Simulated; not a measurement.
# Quasiparticle gap of CsCu2I3 (Cmcm), part 2 of 2

Wanted: the gap of CsCu2I3 (Cmcm) with a many-body correction, and the time that it takes.

LDA, then G0W0 on it, plane waves, PAW. Known limits of the many-body steps: finite bands, screening cutoff and k mesh; no spin-orbit coupling in G0W0; d shells not analysed.

So far. Step 2 (Bands along the symmetry lines): Over mesh and path the gap is 1.728 eV, direct, at k = Γ.

In doubt: one-shot GW on d or f shells is unsure (step 3), so the values of those runs are not to be relied on.

## Step 3: One-shot GW

G0W0 replaces the xc potential by a self-energy built once from the orbitals of the start. Levels are corrected in the window of bands that the input names, at points of the mesh.

This step: G0W0 on LDA, plane waves, PAW.

input.yaml

```yaml
crystal:
  lattice:
    - [5.27395, -6.58625, 0.0]
    - [5.27395, 6.58625, 0.0]
    - [0.0, 0.0, 6.09718]
  atoms:
    - { symbol: Cs, position: [0.3294198204, 0.6705801796, 0.25] }
    - { symbol: Cs, position: [0.6705801796, 0.3294198204, 0.75] }
    - { symbol: Cu, position: [0.8759909032, 0.8759909032, 0.0] }
    - { symbol: Cu, position: [0.1240090968, 0.1240090968, 0.5] }
    - { symbol: Cu, position: [0.1240090968, 0.1240090968, 0.0] }
    - { symbol: Cu, position: [0.8759909032, 0.8759909032, 0.5] }
    - { symbol: I, position: [0.8745958474, 0.1254041526, 0.25] }
    - { symbol: I, position: [0.1254041526, 0.8745958474, 0.75] }
    - { symbol: I, position: [0.8464852326, 0.6212901841, 0.25] }
    - { symbol: I, position: [0.1535147674, 0.3787098159, 0.75] }
    - { symbol: I, position: [0.6212901841, 0.8464852326, 0.75] }
    - { symbol: I, position: [0.3787098159, 0.1535147674, 0.25] }
kpoints:
  mp_grid: { grid: [2, 2, 4] }
hamiltonian:
  xc: lda
  pseudopotentials: { kind: paw, source: dft }
scf:
  occupations: { method: fixed }
gw:
  n_empty_bands: 2927
  ecut_chi: 210.0
  qp_bands: [v4, c4]
  qp_kpoints: band_edges
  screening: { model: contour_deformation }
```

The run is started by

```bash
$ dft run input.yaml --threads 16 --pin off --max-ram 92160MiB --backend cuda --events-out ev --progress --plain --runs-dir out --devices 1 --max-vram 157GiB
```

Numbers of over 12 decimals in the logs are rounded to 6 here.

The program printed:

```text
GPUs: using 1 of 1 available (devices: 1).
[...]
Crystal: 12 atoms, lattice volume = 423.578 Å³
Basis set: ecut = 700 eV, 17801 PW (Γ)
Bands: 118, of which v1, the nominal top of the filled ones, is band 98 counted from 1 (97 counted from 0)
Symmetry: 8 space group operations
[...]
k-points: 9 of 16
[...]
SCF iter   1: F=—  HF=-81436.757232 eV  |F-HF|=—  |Δ(HF+E_count)|=         —  Δρ=5.00e-2  dr2=1.86e1  ethr=3.10e-3  ⟨swp⟩=11.8  Hψ=4541  notcnv=0  defer=158
[...]
SCF iter   6: F=—  HF=-81430.667161 eV  |F-HF|=—  |Δ(HF+E_count)|=   1.08e-2  Δρ=9.95e-4  dr2=3.59e-3  ethr=2.42e-5  ⟨swp⟩=6.7  Hψ=2428  notcnv=0  defer=162
[...]
SCF iter   9: F=—  HF=-81430.665378 eV  |F-HF|=—  |Δ(HF+E_count)|=   3.47e-6  Δρ=2.77e-5  dr2=2.34e-6  ethr=1.43e-8  ⟨swp⟩=3.6  Hψ=2164  notcnv=0  defer=162
[...]
SCF iter  11: F=-81430.665378 eV  HF=-81430.665378 eV  |F-HF|=1.09e-8  |Δ(HF+E_count)|=   5.02e-9  Δρ=1.63e-6  dr2=2.18e-8  ethr=5.10e-11  ⟨swp⟩=31.0  Hψ=10564  notcnv=0
SCF 1 converged in 11 iterations: F = -81430.665378 eV  dr2 = 2.18e-8
[...]
NSCF: frozen V_eff on 9 k-points
[...]
SCF converged after 11 iterations
[...]
1   102      9.5295    -8.3170    -3.9313   -12.9288  0.7940    10.2179    10.2100  root
     2    95      5.6718   -35.0481     5.4912   -28.8771  0.7135     4.9808     4.9922  root
     2    96      5.6718   -35.0481     5.4912   -28.8771  0.7135     4.9808     4.9922  root
     2    97      5.7185   -34.4518     5.2297   -28.5613  0.7165     5.0472     5.0577  root
     2    98      5.7185   -34.4518     5.2297   -28.5613  0.7165     5.0472     5.0577  root
     2    99      8.7090    -8.1636    -3.7575   -12.5886  0.7985     9.3835     9.3766  root
     2   100      8.7090    -8.1636    -3.7575   -12.5886  0.7985     9.3835     9.3766  root
     2   101      9.1980    -7.7290    -3.8956   -12.2957  0.7991     9.8763     9.8691  root
     2   102      9.1980    -7.7290    -3.8956   -12.2957  0.7991     9.8763     9.8691  root
     3    95      5.4225   -36.5405     6.0657   -29.8055  0.7033     4.7413     4.7532  root
     3    96      5.6078   -33.7479     5.2529   -27.7781  0.7172     4.8784     4.8910  root
     3    97      5.8252   -32.0806     4.6667   -26.7349  0.7258     5.1358     5.1463  root
     3    98      6.1193   -33.4608     4.7354   -28.0812  0.7264     5.4661     5.4752  root
     3    99      8.9718    -8.8464    -3.9250   -13.3919  0.7954     9.5985     9.5922  root
     3   100      9.1015    -9.4143    -3.8396   -13.9597  0.7875     9.8156     9.8073  root
     3   101      9.5047    -8.5463    -3.6792   -12.8486  0.7946    10.1344    10.1278  root
     3   102      9.7356    -5.7410    -3.5914    -9.9149  0.8108    10.3241    10.3181  root
     4    95      5.6034   -33.2882     5.1200   -27.4660  0.7184     4.8893     4.9013  root
     4    96      5.6201   -34.9244     5.5230   -28.7106  0.7135     4.9176     4.9294  root
     4    97      5.8476   -32.6870     4.7650   -27.2418  0.7250     5.1569     5.1674  root
     4    98      6.0206   -33.6984     4.8583   -28.1920  0.7239     5.3632     5.3726  root
     4    99      8.9054    -8.0987    -3.9829   -12.7535  0.7979     9.5846     9.5773  root
     4   100      9.0542    -8.3494    -3.8326   -12.8545  0.7946     9.7342     9.7267  root
     4   101      9.4062    -8.3795    -3.7540   -12.7922  0.7955    10.0720    10.0648  root
     4   102      9.5778    -8.3756    -3.7651   -12.7836  0.7945    10.2278    10.2208  root
     5    95      5.6414   -35.3327     5.5392   -29.1391  0.7125     4.9766     4.9871  root
     5    96      5.6414   -35.3327     5.5392   -29.1391  0.7125     4.9766     4.9871  root
     5    97      5.6940   -34.6425     5.3202   -28.6743  0.7152     5.0359     5.0460  root
     5    98      5.6940   -34.6425     5.3202   -28.6743  0.7152     5.0359     5.0460  root
     5    99      9.1929    -9.1088    -3.9879   -13.7803  0.7901     9.8844     9.8764  root
     5   100      9.1929    -9.1088    -3.9879   -13.7803  0.7901     9.8844     9.8764  root
     5   101      9.6045    -8.1631    -3.9329   -12.7766  0.7944    10.2931    10.2851  root
     5   102      9.6045    -8.1631    -3.9329   -12.7766  0.7944    10.2931    10.2851  root
     6    95      5.4680   -36.2221     5.9576   -29.5900  0.7052     4.7816     4.7935  root
     6    96      5.4976   -35.3184     5.7034   -28.9210  0.7098     4.7916     4.8038  root
     6    97      5.8616   -32.2988     4.6863   -26.9266  0.7259     5.1651     5.1758  root
     6    98      5.9269   -34.3397     5.0943   -28.6127  0.7194     5.2850     5.2943  root
     6    99      9.2132    -8.8944    -3.9227   -13.5334  0.7884     9.9384     9.9295  root
     6   100      9.4047    -9.4682    -3.8231   -13.9017  0.7919    10.0215    10.0151  root
     6   101      9.4485    -7.8050    -4.0943   -12.6626  0.7937    10.2217    10.2119  root
[...]
7    99      9.3537    -9.1333    -3.9250   -13.7631  0.7879    10.0672    10.0585  root
     7   100      9.3817    -9.0477    -3.7873   -13.4667  0.7924    10.0200    10.0132  root
     7   101      9.9245    -8.9130    -4.2080   -13.8882  0.7865    10.7026    10.6917  root
     7   102     10.2486    -6.5368    -3.7896   -10.9294  0.8012    10.8584    10.8515  root
     8    95      5.7049   -35.5473     5.5149   -29.3882  0.7135     5.0508     5.0607  root
     8    96      5.7049   -35.5473     5.5149   -29.3882  0.7135     5.0508     5.0607  root
     8    97      5.7211   -35.0068     5.3671   -28.9782  0.7154     5.0492     5.0597  root
     8    98      5.7211   -35.0068     5.3671   -28.9782  0.7154     5.0492     5.0597  root
     8    99      9.5937    -9.2221    -4.0529   -13.9725  0.7860    10.3002    10.2912  root
     8   100      9.5937    -9.2221    -4.0529   -13.9725  0.7860    10.3002    10.2912  root
     8   101     10.0283    -6.0617    -3.8210   -10.5243  0.8010    10.6772    10.6699  root
     8   102     10.0283    -6.0617    -3.8210   -10.5243  0.8010    10.6772    10.6699  root
```

The job ended after 2.7 min (1 × NVIDIA GB200 with 16 threads of Arm Neoverse V2, shared host; peak memory 23 GiB; 7.3 min of CPU time).

Numbers from this step:

- bands summed: 3025
- RPA ε∞ on this mesh (eigenvalues): 4.361, 4.414, 4.571
- plane waves in the screening matrix: 2933
- q-points in the mesh: 16
- G0W0 gap over the corrected points: 2.971 eV
- k of the valence top: 0, 0, 0
- k of the conduction bottom: 0, 0, 0
- starting gap on the mesh: 1.724 eV
- Z at the valence top: 0.7283
- Z at the conduction bottom: 0.8092
- least direct G0W0 gap over the corrected points: 2.971 eV

Over all 9 irreducible mesh points the G0W0 gap is 2.971 eV, direct, at k = Γ. The LDA gap of this run on the mesh is 1.724 eV. The two states that bound the G0W0 gap lie that far apart at the start, so the correction of the gap is 2.971 − 1.724 = +1.247 eV. The start of this run differs from the step before in mesh (4×4×4 and 2×2×4), files (soft_2 PAW and hard PAW) and plane-wave cutoff (420 eV and 700 eV).

Labels follow the order of the start: v1 is the top filled band, c1 the lowest empty one; levels that stay degenerate share a row, the window can cut a multiplet, doubted levels are not marked in this list, bands outside the window were not corrected, and the list may be a part of the corrected levels. The levels before and after the correction (eV, zero at the valence-band top of each column):

|  | conduction bottom | valence top |
| --- | --- | --- |
| Kohn-Sham | 1.72 | 0.00 |
| G0W0 | 2.97 | 0.00 |

|  | level | occupation | energy (eV) |
| --- | --- | --- | --- |
| Kohn-Sham | Γ v4 | 2 | -0.742 |
| Kohn-Sham | Γ v3 | 2 | -0.474 |
| Kohn-Sham | Γ v2 | 2 | -0.346 |
| Kohn-Sham | Γ v1 | 2 | 0.000 |
| Kohn-Sham | Γ c1 | 0 | 1.724 |
| Kohn-Sham | Γ c2 | 0 | 2.696 |
| Kohn-Sham | Γ c3 | 0 | 2.746 |
| Kohn-Sham | Γ c4 | 0 | 2.916 |
| G0W0 | Γ v4 | 2 | -0.791 |
| G0W0 | Γ v3 | 2 | -0.569 |
| G0W0 | Γ v2 | 2 | -0.401 |
| G0W0 | Γ v1 | 2 | 0.000 |
| G0W0 | Γ c1 | 0 | 2.971 |
| G0W0 | Γ c2 | 0 | 4.011 |
| G0W0 | Γ c3 | 0 | 3.940 |
| G0W0 | Γ c4 | 0 | 4.091 |

The parts of the quasiparticle energy for the two states that bound the G0W0 gap, in eV on the run's own scale (QP = start + Σx + Σc − Vxc, with Σc at the quasiparticle energy):

| edge | k | band | start | Σx | Σc | Vxc | Z | QP |
| --- | --- | --- | --- | --- | --- | --- | --- | --- |
| valence top | Γ | 98 | 6.251 | −33.541 | 4.670 | −28.228 | 0.728 | 5.608 |
| conduction bottom | Γ | 99 | 7.975 | −7.463 | −3.729 | −11.797 | 0.809 | 8.579 |

## Step 4: The runs together

Each gap is the least one over the points named; times are wall times on shared hosts, not benchmarks. A G0W0 time includes the run's own self-consistent start. Rows marked * are further runs, not shown as steps, whose inputs differ from the G0W0 step on the same start in the columns given; solver thresholds can differ too.

| level | mesh | files, cutoff | bands summed, screening | points | gap (eV) | valence top | conduction bottom | least direct gap (eV) | time |
| --- | --- | --- | --- | --- | --- | --- | --- | --- | --- |
| LDA | 4×4×4 | soft_2 PAW, 420 eV | - | mesh and path | 1.728 | Γ | Γ | 1.728 | 2.5 s |
| G0W0@LDA* | 2×2×4 | hard PAW, 700 eV | 786, 80 eV | all 9 irreducible mesh points | 3.116 | Γ | Γ | 3.116 | 24 s |
| G0W0@LDA* | 2×2×4 | hard PAW, 700 eV | 1691, 140 eV | all 9 irreducible mesh points | 3.000 | Γ | Γ | 3.000 | 67 s |
| G0W0@LDA | 2×2×4 | hard PAW, 700 eV | 3025, 210 eV | all 9 irreducible mesh points | 2.971 | Γ | Γ | 2.971 | 2.7 min |

## Step 5: Results

* LDA gap over mesh and path: 1.728 eV, direct, at k = Γ
* G0W0@LDA gap over all 9 irreducible mesh points: 2.971 eV, direct, at k = Γ
* GW settings: 2×2×4 mesh, 2927 empty bands, screening to 210 eV, hard PAW files
* known limits: finite bands, screening cutoff and k mesh; no spin-orbit coupling in G0W0; d shells not analysed

What this shows: Over all 9 irreducible mesh points the G0W0 gap is 2.971 eV, direct, at k = Γ. The LDA gap of this run on the mesh is 1.724 eV. The two states that bound the G0W0 gap lie that far apart at the start, so the correction of the gap is 2.971 − 1.724 = +1.247 eV. The valence state moves by 5.608 − 6.251 = −0.643 eV and the conduction state by 8.579 − 7.975 = +0.604 eV, on the run's own scale; with 786 bands the edge states move by −0.516 and +0.876 eV, so the split between the edges depends on the bands and cutoff. Both edges that LDA shows over mesh and path lie at k points where levels were corrected. Levels at other points were not corrected, so a lower G0W0 gap elsewhere in the zone is not ruled out. From 786 bands and 80 eV to 3025 bands and 210 eV the gap moves by 2.971 − 3.116 = −0.145 eV (rung by rung 3.116, 3.000, 2.971 eV); bands and screening cutoff rise together, so their parts are not told apart. A line in one over the bands through the two highest rungs gives 2.971 + (2.971 − 3.000) × 1691 / (3025 − 1691) = 2.934 eV, and through the pair below 3.000 + (3.000 − 3.116) × 786 / (1691 − 786) = 2.899 eV. The two differ by 0.035 eV, not under the 0.030 eV asked, so the law does not hold well over these rungs and the limit is not known. For the further run with 1691 bands on the 2×2×4 mesh, the program warns: eigensolver not converged. The G0W0 runs are scalar-relativistic; no run with spin-orbit coupling is shown, so its effect in this cell, which holds Cs and I, is not known. One-shot GW is known to converge slowly in bands for compounds with shallow d shells. The cell holds Cu; the filling of the d shell and its place against the gap were not analysed here. No pair of G0W0 runs that differ in the mesh alone is shown (2×2×4 is a supercell whose nearest images lie 17 Å apart), so the error from the mesh is not known here. G0W0 is shown with one set of atomic data (hard PAW), so the error from the files is not known here.

[Paths, hosts, dates, memory and timing lines, banners, echoed tables and standing remarks are left out of the program output.]

[Logs are printed without paths, hosts, clocks, repeated set-up lines and the standing remarks that a program may print on its own settings, such as how far it seeks lower states.]

[Runs of the session that timed out or met a known fault of the program may be left out.]

[Cells called generated may have been cut or substituted from an entry of the Crystallography Open Database or the Materials Project.]

[Hosts, paths, dates, database ids (printed as entryN), source tags and the programs' standing remarks are cut or masked in the printed files.]

[Where an RPA ε∞ is given, it is that of the G0W0 mesh and is not shown converged in it. Names of k-points follow the symmetry that the program found, which can be lower than the space group named. Band edges on a path are those of the sampled points; other points can move an edge, and change direct to indirect where valleys lie close.]

[Hybrid gaps are those of their k-mesh and are not shown converged in it.]
